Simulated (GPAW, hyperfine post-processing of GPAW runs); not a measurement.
# Reading the 17O spectrum of BaMnO3

Calculated values: DFT, revPBE+U, plane-wave PAW, GPAW setups, collinear spin, scalar-relativistic (GPAW), contact and point-dipole shifts scaled to 330 K with Θ = 0 K (a pure Curie law); spin-only moments, above the ordering temperature.

```cif
data_structure
_symmetry_space_group_name_H-M 'P 1'
_symmetry_Int_Tables_number 1
_cell_length_a 5.7213
_cell_length_b 5.7213
_cell_length_c 4.8819
_cell_angle_alpha 90.000
_cell_angle_beta 90.000
_cell_angle_gamma 120.000
_cell_volume 138.39
loop_
_atom_site_label
_atom_site_type_symbol
_atom_site_fract_x
_atom_site_fract_y
_atom_site_fract_z
_atom_site_occupancy
Ba1 Ba 0.33333 0.66667 0.23174 1
Ba2 Ba 0.66667 0.33333 0.73174 1
Mn3 Mn 0.00000 0.00000 0.96640 1
Mn4 Mn 0.00000 0.00000 0.46639 1
O5 O 0.30286 0.15143 0.21605 1
O6 O 0.84857 0.69714 0.21605 1
O7 O 0.84857 0.15143 0.21605 1
O8 O 0.69715 0.84857 0.71594 1
O9 O 0.15143 0.30285 0.71594 1
O10 O 0.15143 0.84857 0.71594 1
```

17O MAS at 7.05 T (40.7 MHz), 60 kHz, 330 K; contact and dipolar shift alone, no orbital or quadrupolar part; lines under 1.5 % of the strongest are left out. Lines of the NMR spectrum (strongest = 100):

| position (ppm) | intensity |
| --- | --- |
| 2279.2 | 8.9 |
| 3753.0 | 24 |
| 5226.9 | 100 |
| 6700.8 | 35 |
| 8174.7 | 4.1 |

Q: Find the isotropic shifts among the lines and assign them to the O sites.

Sidebands are spaced by 1474 ppm (the spinning rate over the resonance of 40.7 MHz). An isotropic line need not be the tallest: it is the area-weighted centre of its own family of sidebands, and the one that stays put when the rate is changed. Isotropic shifts: 5227 ppm for atom 5 and the 5 atoms equivalent to it (bonded to 2 Mn at 1.93 Å), reduced anisotropy -2739 ppm.

Measured cost: 71 s on 4 MPI ranks of Arm Neoverse V1, shared host (GPAW, SCF, revPBE+U, spin-polarised, BaMnO3, 10 atoms, k-mesh 4×4×4, cutoff 500 eV).

[Logs are printed without paths, hosts, clocks, repeated set-up lines and the standing remarks that a program may print on its own settings, such as how far it seeks lower states.]

[Hosts, paths, dates, database ids (printed as entryN), source tags and the programs' standing remarks are cut or masked in the printed files.]
